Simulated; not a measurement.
# H_i (6-fold void) (0) in a 96-atom cell of MgH2 (Pbcn), part 2 of 2

One charge state (0) of a self-interstitial in MgH2 (Pbcn), run in a cell of 96 host atoms with 1 H put in.

Plane-wave PAW DFT, PBEsol; relaxation and single points of a defect supercell.

So far: The starting structure; Relaxation, PBEsol.

## (3) Single point on the relaxed structure

Level of this step: plane-wave PAW DFT, PBEsol; single point of a neutral defect supercell on the structure relaxed with PBEsol.

The relaxed structure is kept and the sampling changed to a 2×2×2 shifted mesh. This run also reports how far each state near the gap is spread, and the spin density at the nuclei.

The sampling is now a 2×2×2 shifted mesh.

File q0_M1.point/input.yaml:

```yaml
crystal:
  checkpoint: "../q0_M1.relax.run"
  host: checkpoint
basis:
  ecutwfc: 420
  xc_grid: 2
hamiltonian:
  xc: pbesol
kpoints:
  mp_grid: { grid: [2, 2, 2], shift: [0.5, 0.5, 0.5] }
magnetization:
  spin_polarized: true
  initial_magnetization: 1
  spin_locking: { lock_magnetization: hard }
scf:
  occupations: { method: fermi_dirac, width: 0.01 }
  max_iter: 60
output:
  forces: true
  eigenvalues: true
  charged_corrections:
    epsilon: [4.23, 4.33, 4.34]
    static_epsilon: [11.82, 11.4, 11.83]
    defect_position: [0.255245, 0.312517, 0.117959]
  eigenstates: { localisation: true }
  populations: true
  efg: {}
checkpoint:
  read: "../q0_M1.relax.run"
  write: "../q0_M1.point.run"
  compress: false
  write_wavefunctions: false
  write_every: 100000
```

On the command line:

```bash
> dft run input.yaml --threads 4 --pin off --max-ram 7536MiB --backend cpu --events-out ev --progress --plain --runs-dir out
```

Numbers of over 12 decimals in the logs are rounded to 6 here.

What it wrote:

```text
[...]
crystal.checkpoint: the structure is that of <dir>, a `relax` run, at its step 5: its result, under pbesol at a charge of 0 e; 97 atoms read, 0 with a starting moment; crystal.structure_sha256 for this input is
[...]
Crystal: 97 atoms, lattice volume = 945.341 Å³
Basis set: ecut = 420 eV, 18469 PW (Γ), exchange–correlation on 120×150×144 points (8 copies of the dense FFT grid, shifted against one another)
Bands: 290, of which v1, the nominal top of the filled ones, is band 193 counted from 1 (192 counted from 0)
Symmetry: 1 space group operations
[...]
k-points: 4 of 8 (time reversal used)
[...]
Stability of the state it starts from, as read at its close in the collinear treatment: not read negative (Ritz values of 1 − χ₀K, real part plus size of imaginary part, from 0.96 to 1.1, by its mixing steps under no symmetry); [...]
Starting moments: Σ|m| = 1 μB on 97 of 97 sites; this step starts from the density that it was given
[...]
iter 1 solved again at ethr=3.53e-8 eV; its pass at ethr=3.10e-3 eV (dr2=1.36e-4 eV) is discarded
[...]
SCF iter   5: F=-62218.272463 eV  HF=-62218.272463 eV  |F-HF|=2.62e-10  |Δ(HF+E_count)|=   1.05e-8  Δρ=1.58e-7 (↑1.54e-7 ↓1.58e-7)  dr2=5.64e-10  dr2_m=4.10e-11  M=1.000 μB ∫|m|=1.058 μB  ethr=4.40e-12  ⟨swp⟩=2.0  Hψ=3892  notcnv=0
SCF 1 converged in 5 iterations: F = -62218.272463 eV  dr2 = 5.64e-10
[...]
SCF converged after 5 iterations
Magnetization: 1.0000 μB (193.0000 up, 192.0000 down)
Absolute magnetization: 1.0584 μB (∫|ρ↑−ρ↓|, with the PAW one-centre terms)
[...]
Per-site moments (μB) at R_I (Å): [(0.000606309, 0.784212), (0.000241545, 0.787404), (0.000158149, 0.789948), [... 94 left out ...]
Free energy (F): -62218.272463 eV
[...]
Internal energy: -62218.272463 eV  (E = F + TS)
E sigma→0 (E₀):  -62218.272463 eV
Fermi energy:    3.972905 (↑ 4.801754, ↓ 3.295413) eV
[...]
--- Forces (eV/Å), atoms counted from 1 ---
  atom   1  Mg     0.00068400     0.00036215     0.00375486
  atom   2  Mg    -0.01067697     0.00729679     0.00000523
  atom   3  Mg     0.00348636    -0.01402829     0.00284752
  [... 1 atom left out ...]
  atom   5  H     -0.00294039    -0.00557394    -0.00488711
  atom   6  H      0.00468794    -0.00262216    -0.00186791
  [... 1 atom left out ...]
  atom   8  H      0.00167927    -0.00325382    -0.00174586
  [... 1 atom left out ...]
  atom  10  H      0.01386135     0.00825375     0.00491166
  atom  11  H     -0.00595842     0.00249223    -0.00183610
  [... 7 atoms left out ...]
  atom  19  H     -0.00867798     0.00123243     0.00101312
  [... 30 atoms left out ...]
  atom  50  Mg     0.00937164     0.00459219     0.00659079
  [... 46 atoms left out ...]
  atom  97  H     -0.00533431    -0.00459605    -0.00091557
  max |Σ_I F_I| component: 4.32e-6 eV/Å
--- PAW observables at the nuclei: V_zz in 10²¹ V/m², potentials from the cell's mean, atoms counted from 1 ---
  [... 2 lines on atoms farther from the defect left out ...]
  atom   2  Mg V_zz =    -0.270086   η = 0.6483   by run symmetry: allowed
            electrostatic potential = -1097.188042 V   contact ρ = 7762.713449 e/Å³   contact ρ_s (e/Å³): all electrons -0.020244, valence -0.020136
  atom   3  Mg V_zz =    -0.275587   η = 0.8422   by run symmetry: allowed
[...]
atom   5  H  V_zz =    -0.507903   η = 0.6645   by run symmetry: allowed
[...]
atom   6  H  V_zz =    -0.537215   η = 0.7060   by run symmetry: allowed
[...]
atom   8  H  V_zz =    -0.502594   η = 0.6636   by run symmetry: allowed
[...]
atom  10  H  V_zz =    -0.522702   η = 0.6769   by run symmetry: allowed
[...]
atom  11  H  V_zz =    -0.525859   η = 0.6828   by run symmetry: allowed
[...]
atom  19  H  V_zz =    -0.548854   η = 0.6990   by run symmetry: allowed
[...]
atom  50  Mg V_zz =    -0.303983   η = 0.3670   by run symmetry: allowed
[...]
atom  97  H  V_zz =    -0.183428   η = 0.3093   by run symmetry: allowed
[...]
--- Band table (eV; the first three rows and the last of 8) ---
[...]
[... further k-points left out ...]
--- Löwdin populations: 97 sites ---
  site symbol       q [e]    m [muB]
     0     Mg      8.5719     0.0011
     1     Mg      8.5632    -0.0016
     2     Mg      8.5553    -0.0033
  [... 1 atom left out ...]
     4      H      1.6521     0.0180
     5      H      1.6536     0.0203
  [... 1 atom left out ...]
     7      H      1.6456     0.0262
  [... 1 atom left out ...]
     9      H      1.5985     0.0871
    10      H      1.6229     0.0574
  [... 7 atoms left out ...]
    18      H      1.6377     0.0426
  [... 30 atoms left out ...]
    49     Mg      8.5628    -0.0020
  [... 46 atoms left out ...]
    96      H      1.2736     0.5784
  spilling = 0.007407 (of n_electrons = 385.000000)
```

Wall time 3 min (4 threads of Arm Neoverse V1, shared host); peak memory 5.2 GiB.

Under PBEsol at a 2×2×2 shifted mesh the largest force component on this structure is 0.01 eV/Å.

From eigenstates.tsv, first k-point; energies on the run's zero. The participation number counts the atoms that a state is spread over, of 97; bands count from 0.

```csv
spin,band,energy (eV),occupation,participation,largest share on,share
down,186,1.872,1.00,66.0,H83,0.02
down,187,1.924,1.00,58.3,H9,0.03
down,188,1.959,1.00,69.5,H69,0.03
down,189,2.006,1.00,63.5,H91,0.03
down,190,2.066,1.00,75.1,H46,0.02
down,191,2.099,1.00,73.1,H77,0.02
down,192,4.520,0.00,6.0,H97,0.38
down,193,6.163,0.00,94.2,H89,0.01
down,194,6.328,0.00,94.9,H72,0.01
down,195,6.530,0.00,92.0,H42,0.01
down,196,6.665,0.00,86.3,H91,0.02
up,187,1.912,1.00,58.0,H9,0.04
up,188,1.937,1.00,65.3,H69,0.04
up,189,1.988,1.00,63.3,H91,0.03
up,190,2.050,1.00,65.6,H79,0.03
up,191,2.087,1.00,66.1,H77,0.03
up,192,3.460,1.00,7.4,H97,0.32
up,193,6.145,0.00,94.5,H89,0.01
up,194,6.311,0.00,95.1,H10,0.01
up,195,6.518,0.00,92.6,H82,0.01
up,196,6.653,0.00,87.1,H91,0.02
up,197,6.701,0.00,90.2,H36,0.02
```

Under PBEsol at the first k-point of a 2×2×2 shifted mesh, the highest filled state is spin up, spread over 7 of 97 atoms, and the lowest empty one, 1.06 eV above it, is spin down, spread over 6 of 97 atoms.

Valence electrons by atom (Löwdin), nearest atoms first, with the excess over far atoms of the same element, which can also hold differences between inequivalent host sites (the log counts sites from 0):

```csv
atom,distance from the centre (Å),electrons,excess
H97,0.27,1.274,-0.396
H11,2.01,1.623,-0.047
H10,2.02,1.598,-0.071
H19,2.03,1.638,-0.032
H5,2.04,1.652,-0.018
H8,2.05,1.646,-0.024
H6,2.16,1.654,-0.016
Mg50,2.18,8.563,-0.009
```

The largest moments in the atoms' spheres: H97 0.36, H10 0.06, H11 0.05, H19 0.03, H8 0.02, H6 0.02 μB.

Isotropic hyperfine couplings from the contact spin densities (Fermi contact term with core polarisation, no dipolar part), the largest:

```
atom  isotope  distance from the centre (Å)  contact spin density (e/Å³)  A (MHz)
 H97       1H                          0.27                         1.38    916.9
 H10       1H                          2.02                        0.213    141.0
 H11       1H                          2.01                        0.152    100.4
 H19       1H                          2.03                        0.112     74.3
  H8       1H                          2.05                       0.0751     49.7
  H6       1H                          2.16                       0.0576     38.2
  H5       1H                          2.04                       0.0537     35.6
 H67       1H                          3.65                       0.0201     13.3
 H58       1H                          3.53                       0.0158     10.5
 H59       1H                          3.64                       0.0153     10.2
```

From the caveats of place-levels on the PBEsol run of this state at a 2×2×2 shifted mesh, each cut to its opening words:

- charge 0 (1 μB): flagged: stability check not made

## (4) Summary of results

| Item | Value |
| --- | --- |
| charge | 0 |
| total moment | 1.00 μB, locked in the input |
| energy gained in the first finished relaxation of this state as set up | 0.64 eV, from the start as set up |
| largest displacement from the places given at the start | 0.27 Å |
| neighbours of H97 | H 1.79, H 1.93, H 2.02, H 2.19, Mg 2.19, H 2.20 Å |
| highest filled state at the first k-point | spin up, spread over 7 of 97 atoms |
| lowest empty state at the first k-point | 1.06 eV above it, spin down, spread over 6 of 97 atoms |
| largest moment in an atom's sphere | 0.36 μB on H97 |
| largest contact hyperfine coupling | 917 MHz (1H, H97) |

What this shows: At charge 0 the cell relaxes by 0.64 eV from its start (a figure that depends in part on that start) in its first finished relaxation; after the last one (PBEsol) atoms stand up to 0.27 Å from the places given at the start; at the first k-point the highest filled state is spread over 7 of 97 atoms and the lowest empty one lies 1.06 eV above it. place-levels (PBEsol) holds charge 0 at 1 μB, and puts (+1/0) at 3.14 eV (no change of the lowest state) and (0/−1) at 1.38 eV (no change of the lowest state) above the valence top, with a gap of 3.40 eV. The energy fell by 0.641 eV from the randomly displaced start; against the sites as typed, H97 ends farthest off, by 0.27 Å, once the mean shift is taken out. What this leaves open: the images are only 9.0 Å apart; PBEsol makes the gap too small and tends to spread out bound carriers.

[Logs are printed without paths, hosts, clocks, repeated set-up lines and the standing remarks that a program may print on its own settings, such as how far it seeks lower states.]

[Hosts, paths, dates, database ids (printed as entryN), source tags and the programs' standing remarks are cut or masked in the printed files.]

[A defect's name tells the site on which it was built; relaxed atoms can leave that site.]

[For some hosts the program warned that the k-mesh of the response run may be too coarse for force constants and the static dielectric constant; such warnings are not shown here.]
